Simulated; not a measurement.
## Collinear magnetic orders of hypothetical Al4Co

A self-consistent run ends on one state, which hangs on the start. Several orders of hypothetical Al4Co are therefore started and their energies compared.

Method: PBE; plane-wave spin-polarised DFT, collinear, default PAW files, relaxation of atoms and cell.

## 1. The starting structure

The structure is cubic, space group Im-3m (No. 229). The conventional cell has a = 5.428 Å, b = 5.428 Å, c = 5.428 Å, α = 90.00°, β = 90.00°, γ = 90.00°. Nearest to Co lie 8 Al at 2.35 Å. Nearest to Al lie 2 Co at 2.35 Å. invented: MnGa4 (Im-3m) with Co for Mn, Al for Ga. Farther neighbours are not listed.

## 2. A first, coarse relaxation

Cell and atoms are relaxed together, until forces and stress fall under their thresholds.

Input file input.yaml:

```yaml
crystal:
  lattice:
    - [-2.713838, 2.713838, 2.713838]
    - [2.713838, -2.713838, 2.713838]
    - [2.713838, 2.713838, -2.713838]
  atoms:
    - { symbol: Co, position: [0.0, 0.0, 0.0], spin: 2.0 }
    - { symbol: Al, position: [0.0, 0.0, 0.5] }
    - { symbol: Al, position: [0.0, 0.5, 0.0] }
    - { symbol: Al, position: [0.5, 0.0, 0.0] }
    - { symbol: Al, position: [0.5, 0.5, 0.5] }
magnetization:
  spin_polarized: true
kpoints:
  mp_grid: { grid: [8, 8, 8] }
hamiltonian:
  xc: pbe
scf:
  occupations: { method: fermi_dirac, width: 0.1 }
  lower_state_search: "off"
relax:
  adjacent_minimum: "off"
  f_tol: 0.05
  max_steps: 40
  cell: { stress_tol: 0.5 }
```

Command:

```console
dft run input.yaml --threads 2 --pin off --max-ram 5120MiB --backend cpu --events-out ev --progress --plain --runs-dir out
```

Numbers of over 12 decimals in the logs are rounded to 6 here.

The program printed:

```text
Engine: dft, aarch64-unknown-linux-gnu
Pseudopotentials: kind: paw
Pseudopotential: Co, paw, valence charge 17, recommended cutoff 420 eV (normal), Co.paw
Pseudopotential: Al, paw, valence charge 3, recommended cutoff 420 eV (normal), Al.paw
Functional definition: PBE
  parameter kappa = 0.804
  parameter beta = 0.066725
  exchange = pbe_x(kappa = kappa, mu = beta*pi^2/3)
  correlation = pbe_c(beta = beta)
Crystal: 5 atoms, lattice volume = 79.949 Å³
Basis set: ecut = 420 eV, 1553 PW (Γ), exchange–correlation on 64×64×64 points (8 copies of the dense FFT grid, shifted against one another)
Bands: 21, of which v1, the nominal top of the filled ones, is band 15 counted from 1 (14 counted from 0)
Symmetry: 48 space group operations
Space group: Im-3m (ITA 229), of the structure as read, at distance tolerance 4.3e-5 Å
Magnetic group: BNS 229.140 (UNI 1642), of the structure as read, at distance tolerance 4.3e-5 Å
k-points: 29 of 512
Non-local potential: Co, projectors of the file, l = 0: 3, l = 1: 2, l = 2: 3, l = 3: 1
Non-local potential: Al, projectors of the file, l = 0: 2, l = 1: 2, l = 2: 1
PAW form: soft (Blöchl's): semilocal exchange-correlation on the pseudo side does not see the compensation charge
PAW one-centre angular grid: Co, 590 points (default); XC on 64 Gauss nodes
PAW one-centre angular grid: Al, 110 points (default); XC on 64 Gauss nodes
Initial density: superposition of atomic densities (chi_scale 0.1, normalization cell)
Starting moments: Σ|m| = 2 μB on 1 of 5 sites
Initial wavefunctions: pseudopotential atomic-orbital guess
Functional: x = pbe(κ = 0.804, μ = 0.219515), c = pbe(β = 0.066725)
SCF iter   1: F=—  HF=-7279.370252 eV  |F-HF|=—  |Δ(HF+E_count)|=         —  Δρ=1.50e-1 (↑2.01e-2 ↓1.50e-1)  dr2=2.39e1  dr2_m=4.17e0  M=0.432 μB ∫|m|=0.560 μB  β_m=0.30  ethr=3.10e-3  ⟨swp⟩=6.4  Hψ=6307  notcnv=0
preconditioner: auto → Kerker (q_TF=auto, 2.304 Å⁻¹)  [metal: Δε(μ)=0.051 eV  Ē_g=7.647 eV  σ=0.100 eV  W_gap=0.13  n_scr=12 (ndim 8)  ℏωp=19.0 eV  f_vac=0.000  D(μ)=2.53/eV (n_scr^D=18)]
spin=Collinear: Kerker preconditioning applied to the charge; magnetization (m = ρ↑ − ρ↓) channel mixes plain (no charge-response kernel on spin).
SCF iter   2: F=—  HF=-7277.989707 eV  |F-HF|=—  |Δ(HF+E_count)|=    1.38e0  Δρ=9.34e-2 (↑9.34e-2 ↓5.04e-2)  dr2=8.40e0  dr2_m=4.34e-1  M=1.109 μB ∫|m|=1.262 μB  β_m=0.30  ethr=3.10e-3  ⟨swp⟩=3.2  Hψ=3279  notcnv=0  defer=10
SCF iter   3: F=—  HF=-7277.261791 eV  |F-HF|=—  |Δ(HF+E_count)|=   7.28e-1  Δρ=6.11e-2 (↑2.57e-2 ↓6.11e-2)  dr2=4.45e0  dr2_m=1.17e0  M=0.616 μB ∫|m|=0.765 μB  β_m=0.30  ethr=3.10e-3  ⟨swp⟩=2.2  Hψ=2906  notcnv=0  defer=3
SCF iter   4: F=—  HF=-7277.138525 eV  |F-HF|=—  |Δ(HF+E_count)|=   1.23e-1  Δρ=6.72e-2 (↑6.26e-2 ↓6.72e-2)  dr2=1.31e1  dr2_m=1.25e-2  M=1.238 μB ∫|m|=1.380 μB  β_m=1.00  ethr=3.10e-3  ⟨swp⟩=3.2  Hψ=2719  notcnv=0  defer=10
SCF iter   5: F=—  HF=-7276.453387 eV  |F-HF|=—  |Δ(HF+E_count)|=   6.85e-1  Δρ=2.97e-2 (↑1.59e-2 ↓2.97e-2)  dr2=1.65e-1  dr2_m=3.76e-1  M=0.808 μB ∫|m|=0.982 μB  β_m=0.30  ethr=3.10e-3  ⟨swp⟩=2.5  Hψ=2442  notcnv=0  defer=4
SCF iter   6: F=—  HF=-7276.529704 eV  |F-HF|=—  |Δ(HF+E_count)|=   7.63e-2  Δρ=3.00e-2 (↑3.00e-2 ↓9.83e-3)  dr2=1.20e0  dr2_m=7.70e-2  M=0.928 μB ∫|m|=1.093 μB  β_m=0.30  ethr=5.70e-4  ⟨swp⟩=2.3  Hψ=2324  notcnv=0  defer=5
SCF iter   7: F=—  HF=-7276.467833 eV  |F-HF|=—  |Δ(HF+E_count)|=   6.19e-2  Δρ=1.58e-2 (↑1.47e-2 ↓1.58e-2)  dr2=1.02e-3  dr2_m=1.71e-1  M=0.780 μB ∫|m|=0.934 μB  β_m=0.30  ethr=5.70e-4  ⟨swp⟩=2.2  Hψ=2014  notcnv=0  defer=5
SCF iter   8: F=—  HF=-7276.482445 eV  |F-HF|=—  |Δ(HF+E_count)|=   1.46e-2  Δρ=1.84e-2 (↑1.06e-2 ↓1.84e-2)  dr2=4.32e-2  dr2_m=1.54e-1  M=0.713 μB ∫|m|=0.855 μB  β_m=0.30  ethr=3.52e-6  ⟨swp⟩=2.0  Hψ=2261  notcnv=0  defer=4
[...]
WARN: the starting moments were not kept: the SCF closed with an absolute magnetisation of 1.4e-5 μB, where they sum to 2 μB in size (1 site). That is at most 0.1 of that sum. Measured as dr2_m measures the in/out step, that magnetisation stands 1.5e-10 eV from none, at or under the dr2_threshold of 1.0e-7 eV: it is no larger than a step whose dr2_m would equal this threshold. The system may hold no moment; this SCF  [...]
SCF 1 converged in 23 iterations: F = -7276.527849 eV  dr2 = 5.78e-11
[...]
relax step   1: F+E_penalty+E_count = -7276.52784882 eV  Δ(F+E_penalty+E_count) = +0.000e0 eV  max|allowed force component| = 1.764e-30 eV/Å  Δτ_max = 0.0000 Å  P = +8.360 GPa  Ω = 79.949 Å³  (23 SCF iters, dr2 threshold 1.00e-7 eV, accepted)
[...]
relax step   2: F+E_penalty+E_count = -7276.66521653 eV  Δ(F+E_penalty+E_count) = -1.374e-1 eV  max|allowed force component| = 2.676e-30 eV/Å  Δτ_max = 0.0000 Å  P = +2.463 GPa  Ω = 84.166 Å³  energy of the carried Pulay correction = -1.877e-3 eV  (13 SCF iters, dr2 threshold 5.00e-7 eV, accepted)
[...]
relax step   4: F+E_penalty+E_count = -7276.68442802 eV  Δ(F+E_penalty+E_count) = -4.213e-3 eV  max|allowed force component| = 1.099e-30 eV/Å  Δτ_max = 0.0000 Å  P = +0.339 GPa  Ω = 86.062 Å³  stress off target by 3.39e-1 GPa  SCF on the basis re-selected at this cell (its energy is not comparable with the rows above)  (7 SCF iters)
basis re-selected at this cell: Δ(F+E_penalty+E_count) = -4.213e-3 eV, ΔP = +0.090 GPa vs the last step (what re-selecting the basis moved, of the pressure what is left beyond the Pulay correction that the steps carried, after the strain that the cell walked since its last selection, with what the two solves' SCF thresholds leave and, on support functions, any second-order correction that the steps lacked; it is no measure of the basis error at this ecutwfc). The dense FFT grid was sized anew with the basis: this SCF ran on 36×36×36 points, the steps before it on 32×32×32, so part of this shift can come from that change (see relax.cell in the input reference). [rest of the remark cut]
SCF converged after 7 iterations
Magnetization: -0.0000 μB (14.5000 up, 14.5000 down)
Absolute magnetization: 0.0000 μB (∫|ρ↑−ρ↓|, with the PAW one-centre terms)
Spin contamination: 0.0000 ħ² per cell (⟨S²⟩ above its minimum at these occupations)
Per-site moments (μB) at R_I (Å): [(-2.3225731117427222e-5, 0.993586), (-6.770578946650387e-7, 0.993586), (-6.770578949527182e-7, 0.993586), (-6.77057895128329e-7, 0.993586), (-6.770578948298868e-7, 0.993586)]
Free energy (F): -7276.684428 eV
Harris-Foulkes:  -7276.684428 eV  (|F-HF|=3.34e-10)
Internal energy: -7276.543695 eV  (E = F + TS)
E sigma→0 (E₀):  -7276.614061 eV
Entropy (-TS):   -0.140733 eV (-28.147 meV/atom)
Fermi energy:    7.811217 eV
--- Per-component energies (eV) ---
  E_band       = -382.705769
  E_kinetic    = 547.494572
  E_local      = -4959.621246  (includes V_loc(G=0)·N_el)
  E_nonlocal   = 497.182461
  E_hartree    = 2180.165995
  E_xc         = -317.332013
  E_vxc        = -320.193693  (∫ρ·V_xc dr)
  E_paw        = -3386.995723  (= ΣΔE_a)
  E_vpaw       = -507.902125  (= ΣTr[D̂ρ^β])
  E_aug_tail   = 0.000070  (compensation charges beyond the density's cutoff)
  E_ewald      = -1837.437811
  E_smearing   = -0.140733  (= −TS)
  E_closure    = -0.000000  (closes the sum)
  Σ components = -7276.684428   (vs F -7276.684428, Δ=0.00e0)
--- Forces (eV/Å), atoms counted from 1 ---
  atom   1  Co    -0.00000000     0.00000000    -0.00000000
  atom   2  Al    -0.00000000    -0.00000000     0.00000000
  atom   3  Al    -0.00000000    -0.00000000     0.00000000
  atom   4  Al    -0.00000000     0.00000000    -0.00000000
  atom   5  Al    -0.00000000    -0.00000000    -0.00000000
  max |Σ_I F_I| component: 1.41e-30 eV/Å
--- Stress (GPa, compression-positive) ---
        0.339450       0.000000      -0.000000
       -0.000000       0.339450       0.000000
       -0.000000      -0.000000       0.339450
  P = ⅓ Tr σ = 0.3395 GPa (3.395 kbar)
--- Relaxed structure (3 steps of the walk, 3 accepted, 1 SCFs on fresh bases) ---
  F+E_penalty+E_count = -7276.68442802 eV   max|allowed force component| = 1.099e-30 eV/Å   (the final SCF, on the basis selected at the relaxed cell)
  cell:  # Å, volume = 86.0623 Å³
    - [-2.781320, 2.781320, 2.781320]
    - [2.781320, -2.781320, 2.781320]
    - [2.781320, 2.781320, -2.781320]
  atoms:
    - { symbol: Co, position: [0, 0, 0] }
    - { symbol: Al, position: [0.0, 0.0, 0.5] }
    - { symbol: Al, position: [0.0, 0.5, 0.0] }
    - { symbol: Al, position: [0.5, 0.0, 0.0] }
    - { symbol: Al, position: [0.5, 0.5, 0.5] }
```

The job ended after 15 s (2 threads of Arm Neoverse V2, shared host; peak memory 0.4 GiB; 29 s of CPU time).

The steps of the relaxation:

```csv
step,energy less that of the first step (eV),largest force component (eV/Å),pressure (GPa),volume (Å³)
1,0.0000,0.0000,8.36,79.95
2,-0.1374,0.0000,2.46,84.17
3,-0.1524,0.0000,0.25,86.06
4*,-0.1566,0.0000,0.34,86.06
```

Relaxation steps marked * repeat the geometry before them on a plane-wave basis chosen anew for their cell, so energy and pressure can jump there.

Forces are held to the 48 operations that the run works with; a distortion that breaks them can't arise in this run.

```csv
"conventional cell, symmetrised",before,after,change
a (Å),5.428,5.563,+2.5 %
b (Å),5.428,5.563,+2.5 %
c (Å),5.428,5.563,+2.5 %
volume (Å³/atom),15.99,17.21,+7.6 %
```

Final coordinates:

```xyz
5
Lattice="-2.7813 2.7813 2.7813 2.7813 -2.7813 2.7813 2.7813 2.7813 -2.7813" Properties=species:S:1:pos:R:3 pbc="T T T"
Co    0.0000    0.0000    0.0000
Al    1.3907    1.3907   -1.3907
Al    1.3907   -1.3907    1.3907
Al   -1.3907    1.3907    1.3907
Al    1.3907    1.3907    1.3907
```

The relaxation ends with a pressure of 0.34 GPa.

## 3. Relaxing the structure

This relaxation starts from the cell in which the run before ended, with a plane-wave basis chosen for that cell.

input.yaml, the sections that differ from step 2:

```yaml
crystal:
  lattice:
    - [-2.78131968, 2.78131968, 2.78131968]
    - [2.78131968, -2.78131968, 2.78131968]
    - [2.78131968, 2.78131968, -2.78131968]
  atoms:
    - { symbol: Co, position: [0.0, 0.0, 0.0], spin: 2.0 }
    - { symbol: Al, position: [0.0, 0.0, 0.5] }
    - { symbol: Al, position: [0.0, 0.5, 0.0] }
    - { symbol: Al, position: [0.5, 0.0, 0.0] }
    - { symbol: Al, position: [0.5, 0.5, 0.5] }
kpoints:
  mp_grid: { grid: [10, 10, 10] }
relax:
  adjacent_minimum: "off"
  f_tol: 0.01
  max_steps: 60
  cell: {}
# magnetization, hamiltonian, scf: as in step 2
```

The program printed:

```text
[...]
Crystal: 5 atoms, lattice volume = 86.062 Å³
Basis set: ecut = 420 eV, 1721 PW (Γ), exchange–correlation on 72×72×72 points (8 copies of the dense FFT grid, shifted against one another)
Bands: 21, of which v1, the nominal top of the filled ones, is band 15 counted from 1 (14 counted from 0)
Symmetry: 48 space group operations
[...]
k-points: 47 of 1000
[...]
Starting moments: Σ|m| = 2 μB on 1 of 5 sites
[...]
SCF iter   1: F=—  HF=-7279.563945 eV  |F-HF|=—  |Δ(HF+E_count)|=         —  Δρ=1.48e-1 (↑1.89e-2 ↓1.48e-1)  dr2=2.58e1  dr2_m=4.24e0  M=0.358 μB ∫|m|=0.523 μB  β_m=0.30  ethr=3.10e-3  ⟨swp⟩=6.5  Hψ=10313  notcnv=0
[...]
SCF iter  23: F=-7276.693350 eV  HF=-7276.693350 eV  |F-HF|=2.10e-10  |Δ(HF+E_count)|=  4.98e-10  Δρ=3.16e-7 (↑2.86e-7 ↓3.16e-7)  dr2=2.36e-10  dr2_m=1.66e-12  M=0.000 μB ∫|m|=0.000 μB  ethr=3.03e-12  ⟨swp⟩=1.0  Hψ=5336  notcnv=0
[...]
SCF 1 converged in 23 iterations: F = -7276.693350 eV  dr2 = 2.36e-10
[...]
relax step   1: F+E_penalty+E_count = -7276.69334951 eV  Δ(F+E_penalty+E_count) = +0.000e0 eV  max|allowed force component| = 7.136e-30 eV/Å  Δτ_max = 0.0000 Å  P = +0.322 GPa  Ω = 86.062 Å³  (23 SCF iters, dr2 threshold 1.00e-7 eV, accepted)
[...]
relax step   2: F+E_penalty+E_count = -7276.69353427 eV  Δ(F+E_penalty+E_count) = -1.848e-4 eV  max|allowed force component| = 1.771e-30 eV/Å  Δτ_max = 0.0000 Å  P = +0.078 GPa  Ω = 86.287 Å³  energy of the carried Pulay correction = -9.500e-5 eV  (11 SCF iters, dr2 threshold 2.59e-7 eV, accepted)
[...]
relax step   4: F+E_penalty+E_count = -7276.69367043 eV  Δ(F+E_penalty+E_count) = -1.490e-4 eV  max|allowed force component| = 9.039e-31 eV/Å  Δτ_max = 0.0000 Å  P = +0.003 GPa  Ω = 86.359 Å³  stress off target by 2.89e-3 GPa  SCF on the basis re-selected at this cell (its energy is not comparable with the rows above)  (7 SCF iters)
[...]
SCF converged after 7 iterations
Magnetization: -0.0000 μB (14.5000 up, 14.5000 down)
Absolute magnetization: 0.0000 μB (∫|ρ↑−ρ↓|, with the PAW one-centre terms)
[...]
Per-site moments (μB) at R_I (Å): [(-3.889838789227063e-6, 0.994725), (-6.6571551955407e-8, 0.994725), (-6.657155234230624e-8, 0.994725), (-6.657155203066762e-8, 0.994725), (-6.65715523465579e-8, 0.994725)]
Free energy (F): -7276.693670 eV
[...]
Internal energy: -7276.565427 eV  (E = F + TS)
E sigma→0 (E₀):  -7276.629549 eV
Entropy (-TS):   -0.128243 eV (-25.649 meV/atom)
Fermi energy:    7.779553 eV
[...]
--- Stress (GPa, compression-positive) ---
        0.002893      -0.000000       0.000000
       -0.000000       0.002893       0.000000
        0.000000       0.000000       0.002893
  P = ⅓ Tr σ = 0.0029 GPa (0.029 kbar)
--- Relaxed structure (3 steps of the walk, 3 accepted, 1 SCFs on fresh bases) ---
[...]
cell:  # Å, volume = 86.3585 Å³
    - [-2.784508, 2.784508, 2.784508]
    - [2.784508, -2.784508, 2.784508]
    - [2.784508, 2.784508, -2.784508]
  atoms:
    - { symbol: Co, position: [0, 0, 0] }
    - { symbol: Al, position: [0.0, 0.0, 0.5] }
    - { symbol: Al, position: [0.0, 0.5, 0.0] }
    - { symbol: Al, position: [0.5, 0.0, 0.0] }
    - { symbol: Al, position: [0.5, 0.5, 0.5] }
```

Wall time 25 s (2 threads); peak memory 0.45 GiB.

Step by step:

```
step  energy less that of the first step (eV)  largest force component (eV/Å)  pressure (GPa)  volume (Å³)
   1                                   0.0000                          0.0000            0.32        86.06
   2                                  -0.0002                          0.0000            0.08        86.29
   3                                  -0.0002                          0.0000            0.00        86.36
  4*                                  -0.0003                          0.0000            0.00        86.36
```

Relaxation steps marked * repeat the geometry before them on a plane-wave basis chosen anew for their cell, so energy and pressure can jump there.

The run keeps the 48 symmetry operations that it works with, so distortions that break them were not tested.

```csv
"conventional cell, symmetrised",before,after,change
a (Å),5.563,5.569,+0.1 %
b (Å),5.563,5.569,+0.1 %
c (Å),5.563,5.569,+0.1 %
volume (Å³/atom),17.21,17.27,+0.3 %
```

The relaxed structure:

```cif
data_structure
_symmetry_space_group_name_H-M 'P 1'
_symmetry_Int_Tables_number 1
_cell_length_a 4.8229
_cell_length_b 4.8229
_cell_length_c 4.8229
_cell_angle_alpha 109.471
_cell_angle_beta 109.471
_cell_angle_gamma 109.471
_cell_volume 86.36
loop_
_atom_site_label
_atom_site_type_symbol
_atom_site_fract_x
_atom_site_fract_y
_atom_site_fract_z
_atom_site_occupancy
Co1 Co 0.00000 0.00000 0.00000 1
Al2 Al 0.00000 0.00000 0.50000 1
Al3 Al 0.00000 0.50000 0.00000 1
Al4 Al 0.50000 0.00000 0.00000 1
Al5 Al 0.50000 0.50000 0.50000 1
```

The cell grew by 0.3 % in volume.

(Continued in part 2 of 2.)

[Logs and program files are shortened in this print: banners, set-up blocks, solver, clock and traceback lines can be left out without a mark of their own.]

[Logs are printed without paths, hosts, clocks, repeated set-up lines and the standing remarks that a program may print on its own settings, such as how far it seeks lower states.]

[Hosts, paths, dates, database ids (printed as entryN), source tags and the programs' standing remarks are cut or masked in the printed files.]

[Where a cell is said to come from a database of computed structures, the database is the Materials Project.]
